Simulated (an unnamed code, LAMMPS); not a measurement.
**What do other settings change for Al2O3 with crystalline order left by the classical run (155 atoms)?**

Density of this cell: 3.60 g/cm³. The cell holds 155 atoms: 62 Al and 93 O. Its edges and angles: a = 11.340 Å, b = 11.340 Å, c = 11.340 Å, α = 90.0°, β = 90.0°, γ = 90.0°. 155 atoms (62 Al, 93 O) placed at random at 3.6 g/cm³, melted at 5000 K for 10 ps at fixed volume with the Morse and Coulomb pair potential with partial charges (Pedone, Malavasi, Menziani, Cormack and Segre, J. Phys. Chem. B 110, 11780 (2006)). Quenched from 5000 K to 300 K at 20 K/ps and fixed volume, held 5 ps, then minimised at fixed cell.

Geometry: as built.

Reference run: Kohn-Sham DFT, PBE, PAW (set soft_2), plane waves (unnamed code), cutoff 420 eV, Γ point, fixed occupations.

* r.m.s. force component: 0.4062 eV/Å
* pressure: 5.593 GPa
* gap (highest filled to lowest empty level): 3.939 eV
* SCF cycles: 9
* time: 41 s on 4 threads of Arm Neoverse V1, shared host

Q: Estimate how much each variant changes the results, and its time and memory.
- cutoff 250 eV
- charge +1 (smearing 0.025 eV, spin polarised)
- dispersion D4
- accuracy high
- crystal.symmetry.detect = false

Each row is set against the plane-wave reference (Kohn-Sham DFT, PBE, PAW (set soft_2), plane waves; r.m.s. force component 0.406 eV/Å). Energies are set beside the reference only for runs with its functional, potentials and electron count. The program adds a Pulay correction for the finite basis to its stress, so pressure follows the cutoff otherwise than in a code without one. Times are for 4 threads of Arm Neoverse V1, shared host. The reference's time includes ELF and grids, which some other runs skip.

| run | Δ force, r.m.s. (meV/Å) | share of r.m.s. force (%) | Δ energy (meV/atom) | Δ pressure (GPa) | Δ gap (eV) | cycles | time | host memory (GiB) |
| --- | --- | --- | --- | --- | --- | --- | --- | --- |
| reference | - | - | - | - | - | 9 | 41 s | 2.2 |
| cutoff 250 eV | 159 | 39.1 | 1088 | 3.08 | -0.221 | 10 | 24 s | 1.2 |
| charge +1 (smearing 0.025 eV, spin polarised) | 109 | 26.8 | - | - | - | 39 | 2.7 min | 3.7 |
| dispersion D4 | 8.85 | 2.18 | - | -4.06 | 0 | 9 | 46 s | 2.2 |
| accuracy high | 0.007 | 0.0017 | 0 | 0 | 0 | 11 | 51 s | 2.3 |
| crystal.symmetry.detect = false | 0 | 1.0e-4 | - | 0 | 0 | 9 | 42 s | 2.2 |

The change to dispersion D4 moves the forces by 8.9 meV/Å r.m.s. (2.2 %). Among numerical settings the force difference runs from 0 meV/Å (crystal.symmetry.detect = false) to 159 meV/Å (cutoff 250 eV). 

[Hosts, paths, dates, database ids (printed as entryN), source tags and the programs' standing remarks are cut or masked in the printed files.]
